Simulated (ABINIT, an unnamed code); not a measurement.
P2Ir (P2_1/c), treated twice.

```
P Ir
1.0
     5.77234    0.00000    0.00000
     0.00000    5.80673    0.00000
    -2.12850    0.00000    5.47314
P Ir
8 4
Direct
  0.15801 0.88188 0.87029
  0.84199 0.38188 0.62971
  0.84199 0.11812 0.12971
  0.15801 0.61812 0.37029
  0.33432 0.37721 0.18855
  0.66568 0.87721 0.31145
  0.66568 0.62279 0.81145
  0.33432 0.12279 0.68855
  0.27187 0.49883 0.79158
  0.72813 0.99883 0.70842
  0.72813 0.50117 0.20842
  0.27187 0.00117 0.29158
```

The cell and positions are those that the Materials Project relaxed with its own functionals (PBE, PBE+U or r2SCAN), kept fixed. Spin-orbit coupling is left out unless a run names it.

The first (ABINIT, G0W0 on LDA, norm-conserving files, 2×2×2 mesh, 277 bands, screening to 141.5 eV, Godby-Needs plasmon pole) moved the gap on the mesh from 0.62 eV to 1.37 eV.

Question: What gap does the second give (unnamed code, G0W0 on LDA, norm-conserving files, 2×2×2 mesh, 277 bands, screening to 141.5 eV, Godby-Needs plasmon pole)?

1.37 eV, that is +0.004 eV from the first. The unnamed code solves the quasiparticle equation, where the first program linearises it; linearised, the unnamed code gives 1.371 eV. The starting gaps are 0.621 eV and 0.608 eV, so the corrections differ by +0.017 eV. No run here separates the causes.

In the G0W0 run levels were corrected at 3 k points alone, so a gap called «on the mesh» is the least over those, and an edge elsewhere would be missed.

The 2×2×2 mesh is coarse for this cell (its supercell is 12 Å along the shortest edge). The RPA ε∞ on it, from the LDA start, is 17.46, 19.29 and 21.43; such meshes misread the long-range screening, most where the gap is narrow.

Measured cost of this study's runs, whether or not they are used above (LDA, P2Ir, 12 atoms), on shared hosts:

| program | run | k-mesh | cutoff | bands | empty bands | screening cutoff | frequencies | hardware | wall time |
| --- | --- | --- | --- | --- | --- | --- | --- | --- | --- |
| unnamed code | G0W0 | 2×2×2 | 653.1 eV | – | 223 | 141.5 eV | plasmon pole | 16 threads of Arm Neoverse V2 | 17 s |

Each time is that of one step. Some steps read the files of earlier runs, which need not all be listed here.

[Paths, hosts, dates, memory and timing lines, banners, echoed tables and standing remarks are left out of the program output.]

[Logs are printed without paths, hosts, clocks, repeated set-up lines and the standing remarks that a program may print on its own settings, such as how far it seeks lower states.]

[Runs of the session that timed out or met a known fault of the program may be left out.]

[Hosts, paths, dates, database ids (printed as entryN), source tags and the programs' standing remarks are cut or masked in the printed files.]

[G0W0 gaps are taken among the corrected bands and points alone; a level outside them can change the order at an edge.]

[Where the unnamed code stands beside ABINIT at settings called matched, ABINIT's density can come from a denser mesh and the files from another edition; pairs whose starting gaps differed by over 0.03 eV were left out, so agreement reads better than it is.]
